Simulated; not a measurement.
# LaF3 after a short run at 300 K: unfolded bands, part 2 of 3

How much of the parent's band structure survives atomic motion in LaF3 after a short run at 300 K? Spin–orbit coupling is left out of the bands unless a step names it.

DFT, LDA+U, plane-wave PAW, default files, scalar-relativistic.

So far. Step 2 (Dynamics at 300 K): Mean square displacement at the end: La 0.0078 Å², F 0.011 Å².

## (3) Unfolding onto the small cell

The supercell folds the bands of 4 small cells together. Projecting each state on the small cell's wave vectors undoes that and gives the initial-state part of what angle-resolved photoemission maps, without matrix elements.

input.yaml reads:

```yaml
crystal:
  lattice:
    - [1.8845, 1.8845, 3.288]
    - [-5.6535, 1.8845, 3.288]
    - [1.8845, -5.6535, 3.288]
  atoms:
    - { symbol: La, position: [0.009648633, 0.4926848545, 0.5075735466] }
    - { symbol: La, position: [-0.0379539231, 6.37766e-05, 0.0171358077] }
    - { symbol: La, position: [0.5024194079, 0.0021087779, 0.5068969495] }
    - { symbol: La, position: [0.5044323943, 0.5039409655, 0.0080165039] }
    - { symbol: F, position: [0.5038919521, 0.7689963655, 0.760056946] }
    - { symbol: F, position: [0.4997023538, 0.2506945475, 0.2623816908] }
    - { symbol: F, position: [0.007695298, 0.2486307947, 0.7454188674] }
    - { symbol: F, position: [-0.0206879372, 0.7534813342, 0.2625403747] }
    - { symbol: F, position: [0.5013955267, 0.6163264882, 0.3830139725] }
    - { symbol: F, position: [0.5015683362, 0.1371138048, 0.8765718792] }
    - { symbol: F, position: [0.0186215226, 0.1283102706, 0.3832531514] }
    - { symbol: F, position: [0.0172927581, 0.6163774507, 0.8789367688] }
    - { symbol: F, position: [0.5068001647, 0.3979182606, 0.6370712071] }
    - { symbol: F, position: [0.4857544163, 0.8790430903, 0.1325686725] }
    - { symbol: F, position: [0.0261166416, 0.8867066562, 0.6254395314] }
    - { symbol: F, position: [0.0106193098, 0.3797246079, 0.1182365627] }
kpoints:
  mp_grid: { grid: [6, 4, 4] }
scf:
  occupations: { method: fermi_dirac, width: 0.02 }
  n_extra_bands: 13
hamiltonian:
  xc: lda
  pseudopotentials: { kind: paw }
  hubbard: [{ species: La, l: f, u_eff: 6 }]
output:
  forces: true
  stress: true
  dos:
    projected: true
    de: 0.05
    e_range: [-30, 12]
    method: { smearing: { sigma: 0.1, scheme: gaussian } }
  eigenstates:
    kpoints:
      - [0.0, 0.0, 0.0]
      - [0.05, -0.05, -0.05]
      - [0.1, -0.1, -0.1]
      - [0.15, -0.15, -0.15]
      - [0.2, -0.2, -0.2]
      - [0.25, -0.25, -0.25]
      # [... 32 more points ...]
      - [-0.374093, 0.122279, -0.374093]
      - [-0.332124, -0.003628, -0.332124]
    e_range: [-7.0, 6.0]
    unfold: { supercell_matrix: [[1, 1, 1], [1, -1, -1], [-1, 1, -1]] }
```

Started as:

```
dft run input.yaml --threads 4 --pin off --max-ram 12288MiB --backend cpu --events-out ev --progress --plain --runs-dir out
```

Numbers of over 12 decimals in the logs are rounded to 6 here.

Output:

```text
[...]
Crystal: 16 atoms, lattice volume = 186.829 Å³
Basis set: ecut = 420 eV, 3647 PW (Γ)
Bands: 77, of which v1, the nominal top of the filled ones, is band 64 counted from 1 (63 counted from 0)
Symmetry: 1 space group operations
[...]
k-points: 52 of 96 (time reversal used)
[...]
SCF iter   1: F=—  HF=-33865.861647 eV  |F-HF|=—  |Δ(HF+E_count)|=         —  Δρ=1.24e-1  dr2=2.46e1  ethr=3.10e-3  ⟨swp⟩=6.7  Hψ=17086  notcnv=0
[...]
SCF iter  10: F=-33859.498473 eV  HF=-33859.498474 eV  |F-HF|=2.32e-8  |Δ(HF+E_count)|=   4.71e-8  Δρ=5.08e-6  dr2=3.26e-8  ethr=7.81e-11  ⟨swp⟩=31.0  Hψ=33930  notcnv=0
SCF 1 converged in 10 iterations: F = -33859.498473 eV  dr2 = 3.26e-8
[...]
NSCF: frozen V_eff on 40 k-points
SCF converged after 10 iterations
Free energy (F): -33859.498473 eV
[...]
Internal energy: -33859.498473 eV  (E = F + TS)
E sigma→0 (E₀):  -33859.498473 eV
Fermi energy:    11.496934 eV
[...]
--- Forces (eV/Å), atoms counted from 1 ---
  atom   1  La    -0.68841445     0.12308154     0.23093299
  atom   2  La     0.12500047     1.34354079     0.16836437
  atom   3  La     0.49650397    -0.63138884     0.49661230
  atom   4  La     0.06285110     0.14183982     0.03964535
  atom   5  F      0.29209293     0.08155813     0.30976448
  atom   6  F      0.26523295     0.30267095     0.14246910
  atom   7  F     -0.27266235     0.01738023     0.18512162
  atom   8  F     -0.15067405     0.28645558     0.04705219
  atom   9  F     -0.39212388     0.21614514     0.02677036
  atom  10  F      0.13013192    -0.32861295     0.18504470
  atom  11  F     -0.31991694     0.13286855    -0.68417438
  atom  12  F     -0.75766529    -0.10252120     0.04730757
  atom  13  F      0.54491610    -0.08969398    -0.33026299
  atom  14  F      0.04588785    -0.15064703    -0.17723570
  atom  15  F      0.25132796    -0.71619123    -0.57666664
  atom  16  F      0.36751402    -0.62647504    -0.11072525
  max |Σ_I F_I| component: 2.01e-5 eV/Å
--- Stress (GPa, compression-positive) ---
        2.701257       0.039005      -0.523922
        0.039005       2.635607       0.395464
       -0.523922       0.395464       1.917139
  P = ⅓ Tr σ = 2.4180 GPa (24.180 kbar)
--- Band table (eV; the first three rows and the last of 52) ---
  k-point 0: bands = [... 60 lower, 8.4692, 8.5116, 8.7730, 8.8775, 14.6440, 16.0794, 16.1638, 16.2048, ... 9 higher]
  k-point 1: bands = [... 60 lower, 8.4313, 8.4959, 8.7352, 8.8364, 14.9243, 16.1199, 16.1868, 16.2723, ... 9 higher]
  k-point 2: bands = [... 60 lower, 8.3736, 8.4968, 8.7180, 8.8167, 15.5101, 15.6971, 16.1229, 16.4429, ... 9 higher]
  k-point 51: bands = [... 60 lower, 8.3272, 8.4635, 8.6092, 8.8809, 14.0711, 15.2422, 16.1358, 16.2284, ... 9 higher]
Occupation matrices written to <dir>
```

The job ended after 37 s (4 threads of AMD EPYC 9R14 (Zen 4), shared host; peak memory 1.8 GiB).

This step gave:

```yaml
free_energy: -33859.4985 eV
fermi_energy: 11.50 eV
pressure: 2.418 GPa
gap_on_the_k_mesh: 5.190 eV
zero_of_energy: valence-band maximum
share_of_occupied_states_in_no_projected_shell: 0.0022 of the occupied states in the window
```

A(k,E), total over k along the path and E. Zero: valence-band maximum.

Values in eV⁻¹, 12 rows by 16 columns, each cell a mean:
```
1.99 1.84 2.57 3.30 3.23 2.87 2.79 2.47 2.42 2.29 2.08 2.11 2.04 1.44 1.25 1.64
0.29 0.83 0.38 0.16 0.17 0.16 0.15 0.11 0.11 0.44 0.69 0.20 1.21 1.09 0.89 1.04
0.69 0.09 0.03 0.04 0.04 0.03 0.03 0.03 0.03 0.04 0.30 0.80 0.30 0.73 0.86 0.28
0.03 0.02 0.02 0.02 0.02 0.02 0.01 0.01 0.01 0.02 0.02 0.03 0.03 0.04 0.08 0.02
0.02 0.01 0.01 0.02 0.01 0.01 0.01 0.01 0.01 0.01 0.02 0.02 0.02 0.02 0.02 0.02
0.02 0.02 0.02 0.02 0.02 0.02 0.02 0.02 0.02 0.02 0.02 0.02 0.02 0.02 0.02 0.02
0.04 0.03 0.03 0.03 0.03 0.03 0.03 0.03 0.03 0.03 0.03 0.04 0.03 0.03 0.03 0.03
0.47 0.26 0.25 0.46 0.44 0.32 0.36 0.35 0.33 0.34 0.42 0.45 0.16 0.10 0.10 0.14
2.21 1.93 1.75 1.72 1.85 1.90 1.78 1.43 1.27 1.67 2.09 2.26 2.45 1.86 1.78 1.89
0.63 1.66 2.32 2.58 2.50 2.52 2.53 2.68 2.41 1.51 0.93 0.60 1.39 2.76 2.83 2.09
2.28 1.95 2.13 1.79 2.02 2.54 2.03 1.52 2.08 2.51 2.29 2.24 1.73 2.01 2.73 2.84
2.41 1.94 1.53 1.96 1.30 0.43 1.19 2.08 1.71 1.87 2.34 2.67 2.78 1.90 1.20 1.62
```
Columns: k along the path (Å⁻¹) from 0 to 4.97 (not evenly spaced); rows upwards: E (eV) from -4.08 to 7.97.

Peaks of A(k,E) at the labelled points: for each region the eleven nearest the zero at most, each over 6 % of that point's highest, and the highest may be left out; weight and spread sum the levels within three half widths or 0.3 eV, so near peaks share levels. Peaks of the spectral function, the first 40 of 65 rows:

```csv
point,weight on,E (eV),A (1/eV),weight near the peak,rms spread of levels (eV)
Γ,total,-4.06,7.271,2.854,0.126
Γ,total,-3.84,4.329,2.822,0.121
Γ,total,-3.26,1.595,1.068,0.148
Γ,total,-2.96,2.902,0.794,0.082
Γ,total,-2.44,5.928,1.726,0.057
Γ,total,-1.52,0.702,0.232,0.128
Γ,total,-1.16,0.487,0.179,0.145
Γ,total,-0.42,6.305,2.042,0.063
Γ,total,-0.1,2.856,1.381,0.154
Γ,total,5.76,3.787,0.954,0
Γ,total,7.44,3.243,1.33,0.131
X,total,-3.9,3.708,1.035,0.079
X,total,-3.44,3.668,1.916,0.15
X,total,-3.16,3.928,1.895,0.146
X,total,-2.48,3.63,1.035,0.072
X,total,-1.82,1.309,0.846,0.14
X,total,-1.48,4.348,2.345,0.126
X,total,-1.3,5.032,2.793,0.174
X,total,-1.06,2.629,1.702,0.136
X,total,-0.54,3.856,1.277,0.105
X,total,0,2.537,0.693,0.098
X,total,7.36,5.881,2.375,0.119
P,total,-3.62,0.472,0.188,0.154
P,total,-2.68,6.288,2.64,0.1
P,total,-1.98,0.933,0.172,0.057
P,total,-1.48,4.893,2.561,0.11
P,total,-1.36,5.565,2.646,0.118
P,total,-0.86,2.994,1.297,0.135
P,total,-0.46,2.215,0.825,0.134
P,total,-0.06,1.865,0.499,0.071
P,total,7.26,3.708,1.138,0.107
P,total,7.8,6.235,2.379,0.092
N,total,-3.66,3.379,1.035,0.104
N,total,-3.18,3.066,1.148,0.106
N,total,-2.3,6.373,1.919,0.072
N,total,-1.94,4.177,1.161,0.083
N,total,-1.52,3.439,1.496,0.122
N,total,-1.36,3.137,1.467,0.113
N,total,-1.04,2.321,0.736,0.124
N,total,-0.42,2.466,0.732,0.073
```

Edge weights, by row:

```
state (among the solved points)  E (eV)   k1   k2   k3  weight
                    valence top       0    0    0  0.5   0.588
                    valence top       0    0  0.5    0   0.343
                    valence top       0  0.5    0    0   0.039
                    valence top       0  0.5  0.5  0.5    0.03
              conduction bottom    5.19  0.5  0.5  0.5   0.956
              conduction bottom    5.19  0.5    0    0   0.019
              conduction bottom    5.19    0  0.5    0   0.013
              conduction bottom    5.19    0    0  0.5   0.013
```

The DOS has structure finer than the step of the table below, so its rows give means over 2 eV, whole bins alone (the curve runs from -23.3 to 7.44 eV). Peaks (eV: height): total -13.1: 31.6, -2.6: 21.5, -1.9: 18.9, -1.4: 20.6; F 2p -2.6: 19.2, -1.9: 17.7, -1.4: 19.4, -0.7: 18.3; La 5p -13.1: 29.2; La 5d -20.8: 1.32, -3.6: 2.30; La 6p -2.7: 0.795, -2.0: 0.408.

The DOS by E, zero at the valence-band maximum; means over each step; 7 of 8 lines; values in states/eV/cell:

| E (eV) | total | F 2p | La 5p | La 5d | La 6p | F 2s | La 6s |
| --- | --- | --- | --- | --- | --- | --- | --- |
| -22 | 3.18 | 0.0165 | 0.154 | 0.151 | 0 | 2.62 | 0.231 |
| -20 | 8.75 | 0.0294 | 0.137 | 0.567 | 0 | 7.82 | 0.158 |
| -18 | 0.0641 | 1.5e-4 | 3.4e-4 | 0.00145 | 0 | 0.0612 | 7.1e-4 |
| -16 | 0 | 0 | 0 | 0 | 0 | 0 | 0 |
| -14 | 6.27 | 0.368 | 5.76 | 0.0304 | 0 | 0.105 | 0.00319 |
| -12 | 5.73 | 0.208 | 5.22 | 0.0159 | 0 | 0.272 | 0.00470 |
| -10 | 0 | 0 | 0 | 0 | 0 | 0 | 0 |
| -8 | 0 | 0 | 0 | 0 | 0 | 0 | 0 |
| -6 | 0 | 0 | 0 | 0 | 0 | 0 | 0 |
| -4 | 10.8 | 9.05 | 0 | 1.23 | 0.197 | 0.0671 | 0.181 |
| -2 | 17.5 | 16.1 | 0 | 0.609 | 0.383 | 0.0578 | 0.100 |
| 0 | 7.69 | 7.41 | 0 | 0.122 | 0.0559 | 0.0161 | 0.0149 |
| 2 | 0 | 0 | 0 | 0 | 0 | 0 | 0 |
| 4 | 2.6e-4 | 0 | 0 | 2.3e-4 | 0 | 2.2e-5 | 0 |
| 6 | 2.00 | 0.114 | 0 | 1.56 | 0.00646 | 0.0806 | 0.00931 |

Sums over each group's atoms; a table of it gives point samples, which can step over narrow peaks. The DOS of the group by E, zero at the valence-band maximum; values in states/eV:

```
E (eV)  F: F 2p  La: La 5p  La: La 5d  La: La 6p  F: F 2s  La: La 6s  La: La 4f
   -22        0          0          0          0   7.8e-5     1.2e-6          0
   -21   0.0723      0.623      0.785          0     12.1      0.941     0.0345
   -20   0.0119     0.0321      0.216          0     3.19     0.0292     0.0143
   -19  0.00546     0.0117     0.0519          0     2.10     0.0244    0.00682
   -18        0          0          0          0        0          0          0
   -17        0          0          0          0        0          0          0
   -16        0          0          0          0        0          0          0
   -15        0          0          0          0        0          0          0
   -14  0.00480     0.0434     1.8e-4          0   2.6e-4     1.7e-5     6.0e-5
   -13     1.40       27.0      0.118          0    0.669     0.0144     0.0106
   -12  0.00140      0.130     3.1e-5          0   0.0137     2.7e-5     1.3e-5
   -11        0          0          0          0        0          0          0
   -10        0          0          0          0        0          0          0
    -9        0          0          0          0        0          0          0
    -8        0          0          0          0        0          0          0
    -7        0          0          0          0        0          0          0
    -6        0          0          0          0        0          0          0
    -5        0          0          0          0        0          0          0
    -4     12.6          0       1.84      0.158   0.0984      0.390      0.102
    -3     14.4          0       1.36      0.540    0.104      0.135      0.138
    -2     15.6          0      0.348      0.377   0.0399     0.0723      0.173
    -1     15.9          0      0.458      0.155   0.0566     0.0697      0.119
     0     7.57          0     0.0565     0.0304   0.0102    0.00514     0.0173
     1        0          0          0          0        0          0          0
     2        0          0          0          0        0          0          0
     3        0          0          0          0        0          0          0
     4        0          0          0          0        0          0          0
     5   6.4e-5          0     0.0106     3.5e-6  0.00101          0     7.6e-5
     6   0.0540          0       1.26    0.00586   0.0703    0.00342     0.0666
     7    0.411          0       4.29     0.0186    0.193     0.0277       1.16
```

This run's widths, added to any smearing of the DOS itself: Gaussian 0.35 eV, Lorentzian 0.2 eV. The intensity by binding energy, zero at the valence-band maximum; values in % of the maximum within 13 eV:

| binding energy (eV) | 21.2 eV | 40.8 eV | 60 eV | 1486.7 eV | 5414.7 eV |
| --- | --- | --- | --- | --- | --- |
| -1 | 2.31 | 2.40 | 2.40 | 0.216 | 0.0529 |
| 0 | 37.5 | 39.7 | 39.8 | 2.91 | 0.435 |
| 1 | 91.8 | 95.3 | 95.6 | 7.69 | 1.29 |
| 2 | 86.7 | 90.1 | 90.5 | 7.48 | 1.30 |
| 3 | 94.4 | 90.8 | 90.2 | 9.50 | 2.17 |
| 4 | 73.4 | 66.1 | 64.8 | 8.07 | 2.10 |
| 5 | 4.24 | 3.94 | 3.88 | 0.513 | 0.169 |
| 6 | 1.29 | 1.27 | 1.24 | 0.218 | 0.109 |
| 7 | 0.689 | 0.713 | 0.689 | 0.185 | 0.122 |
| 8 | 0.437 | 0.495 | 0.465 | 0.207 | 0.161 |
| 9 | 0.305 | 0.408 | 0.361 | 0.280 | 0.242 |
| 10 | 0.226 | 0.418 | 0.332 | 0.461 | 0.426 |
| 11 | 0.174 | 0.630 | 0.422 | 1.03 | 0.992 |
| 12 | - | 3.36 | 1.84 | 7.27 | 7.14 |
| 13 | - | 46.8 | 24.4 | 99.6 | 99.6 |
| 14 | - | 3.42 | 1.91 | 6.81 | 6.78 |
| 15 | - | 0.570 | 0.373 | 1.10 | 1.03 |
| 16 | - | 0.304 | 0.248 | 0.596 | 0.489 |
| 17 | - | 0.243 | 0.257 | 0.558 | 0.368 |
| 18 | - | 0.314 | 0.451 | 0.978 | 0.501 |
| 19 | - | 3.82 | 7.26 | 16.3 | 7.00 |
| 20 | - | 5.83 | 10.8 | 24.3 | 10.4 |
| 21 | - | 12.3 | 21.4 | 49.8 | 22.5 |
| 22 | - | 0.724 | 1.22 | 2.79 | 1.29 |
| 23 | - | 0.190 | 0.293 | 0.628 | 0.299 |

Maxima picked by a test of local sharpness, so broad peaks and shoulders can be missing; peaks within 0.45 eV of a curve's cut are left out. Valence peaks, by row:

```
photon energy (eV)  binding energy (eV)  height (% of the maximum within 13 eV)  main shell  its share (%)
              21.2                3.334                                   95.14        F 2p          83.47
              21.2                2.634                                     100        F 2p          90.61
              21.2                1.934                                   86.91        F 2p          95.44
              21.2                1.234                                   94.89        F 2p          95.26
              40.8                20.93                                   12.35        F 2s          76.89
              40.8                19.38                                   7.582        F 2s          84.82
              40.8                13.03                                   47.63       La 5p             85
              40.8                2.584                                     100        F 2p          97.52
              40.8                1.934                                   90.41        F 2p          98.41
              40.8                1.284                                   98.42        F 2p          98.55
                60                20.98                                   21.56        F 2s          93.06
                60                19.38                                   14.31        F 2s          95.03
                60                13.08                                   24.89       La 5p          68.82
                60                2.584                                     100        F 2p          97.91
                60                1.934                                   90.88        F 2p           98.3
                60                1.284                                   98.77        F 2p          98.59
              1487                20.98                                   50.03        F 2s          91.34
              1487                19.38                                   32.26        F 2s          96.02
              1487                13.03                                     101       La 5p          96.89
              1487                3.434                                   10.06        F 2p          54.77
              1487                1.284                                   8.002        F 2p          79.74
              5415                20.98                                   22.64        F 2s          84.79
              5415                19.38                                   13.77        F 2s          94.51
              5415                13.03                                   101.1       La 5p          98.83
```

The intensity has structure finer than the step of the table below, so its rows give means over 1 eV, whole bins alone (the curve runs from -23.3 to 1.44 eV). Peaks (eV: height): F K -2.6: 99.8, -1.3: 99.1; F K, E along x -1.4: 124; F K, E along y -1.3: 125; F K, E along z -2.7: 125, -0.3: 122.

Shapes are the site's partial DOS without matrix elements, which overweights lines from ligand s bands. Table of intensity by emission energy less the core level's binding energy, zero at the valence-band maximum; means over each step; values in % of the unpolarised maximum:

| emission energy less the core level's binding energy (eV) | F K | F K, E along x | F K, E along y | F K, E along z |
| --- | --- | --- | --- | --- |
| -22 | 0.0715 | 0.0672 | 0.0677 | 0.0795 |
| -21 | 0.321 | 0.341 | 0.343 | 0.279 |
| -20 | 0.172 | 0.159 | 0.150 | 0.206 |
| -19 | 0.141 | 0.120 | 0.108 | 0.194 |
| -18 | 0.0670 | 0.0656 | 0.0656 | 0.0698 |
| -17 | 0.0773 | 0.0759 | 0.0765 | 0.0794 |
| -16 | 0.0991 | 0.0965 | 0.0978 | 0.103 |
| -15 | 0.156 | 0.148 | 0.151 | 0.170 |
| -14 | 1.10 | 0.864 | 0.901 | 1.54 |
| -13 | 5.15 | 5.01 | 5.27 | 5.17 |
| -12 | 0.673 | 0.716 | 0.760 | 0.544 |
| -11 | 0.236 | 0.235 | 0.239 | 0.233 |
| -10 | 0.252 | 0.251 | 0.252 | 0.253 |
| -9 | 0.319 | 0.317 | 0.318 | 0.321 |
| -8 | 0.444 | 0.441 | 0.441 | 0.450 |
| -7 | 0.690 | 0.683 | 0.682 | 0.705 |
| -6 | 1.30 | 1.27 | 1.27 | 1.34 |
| -5 | 5.55 | 5.31 | 5.24 | 6.09 |
| -4 | 58.9 | 57.2 | 56.9 | 62.5 |
| -3 | 90.2 | 83.0 | 82.1 | 105 |
| -2 | 89.8 | 103 | 104 | 62.5 |
| -1 | 93.9 | 104 | 110 | 68.6 |
| 0 | 40.3 | 27.1 | 21.2 | 72.6 |

Window up to 7.4 eV. Shell moments, by row:

```csv
element,shell,occupied states an atom,centre of occupied part (eV),rms width of occupied part (eV),centre up to the window's top (eV),rms width up to the window's top (eV)
La,6s,0.3469,-13.21,8.848,-12.66,9.323
La,5p,5.638,-13.21,1.285,-13.21,1.285
La,6p,0.318,-2.5,0.9256,-2.304,1.626
La,5d,1.366,-7.812,7.731,0.09206,9.033
La,4f,0.1592,-4.557,5.974,4.549,5.691
F,2s,1.837,-19.89,2.499,-19.48,4.096
F,2p,5.529,-2.334,1.986,-2.256,2.152
```

Shapes are the site's partial DOS without matrix elements, which overweights lines from ligand s bands. Emission peaks, by row:

```
          line  energy (eV)  height (%)
           F K       -13.13       7.048
           F K       -2.584         100
           F K       -1.884       90.97
           F K       -1.284       99.36
F K, E along x       -13.08       6.687
F K, E along x       -3.334       84.33
F K, E along x       -1.834       109.4
F K, E along x       -1.334       123.6
F K, E along x       -0.684       99.48
F K, E along y       -13.08       7.099
F K, E along y       -3.384       82.62
F K, E along y       -1.834       112.5
F K, E along y       -1.284         125
F K, E along z       -13.18       7.659
F K, E along z       -3.984        69.6
F K, E along z       -2.634       125.7
F K, E along z       -0.234       122.2
```

Recipe: projected DOS times atomic cross section and asymmetry factor (unpolarised light, 54.7° from the beam), occupied states only, Fermi edge at 77 K, a Lorentzian width of 0.2 eV growing by 0 eV per eV of binding energy, and a resolution of 0.35 eV. Curves are cut 10 eV under the photon energy, above any shell that the free atom's threshold puts out of reach, or at the lower edge of the window: 11.2 eV at 21.2 eV, 23.3 eV at 40.8 eV, 23.3 eV at 60 eV, 23.3 eV at 1486.7 eV and 23.3 eV at 5414.7 eV. Matrix elements of the solid and inelastic losses aren't modelled, nor non-dipole terms, which matter above 3 keV.

Share of each shell in the spectrum's area (%), by photon energy:

```csv
shell,21.2 eV,40.8 eV,60 eV,1486.7 eV,5414.7 eV
La 5p,0.0,9.6,4.1,44.5,69.4
La 5d,9.3,2.0,0.7,4.5,2.6
F 2s,0.0,4.3,9.1,39.4,25.2
F 2p,90.5,83.5,85.0,10.5,1.9
```

(Part 2 of 3 ends here.)

[Logs are printed without paths, hosts, clocks, repeated set-up lines and the standing remarks that a program may print on its own settings, such as how far it seeks lower states.]

[Hosts, paths, dates, database ids (printed as entryN), source tags and the programs' standing remarks are cut or masked in the printed files.]

[Maps of the electrostatic potential energy from the program leave out the sawtooth potential of an applied field or a dipole correction, so their vacuum need not be flat; work functions include it.]
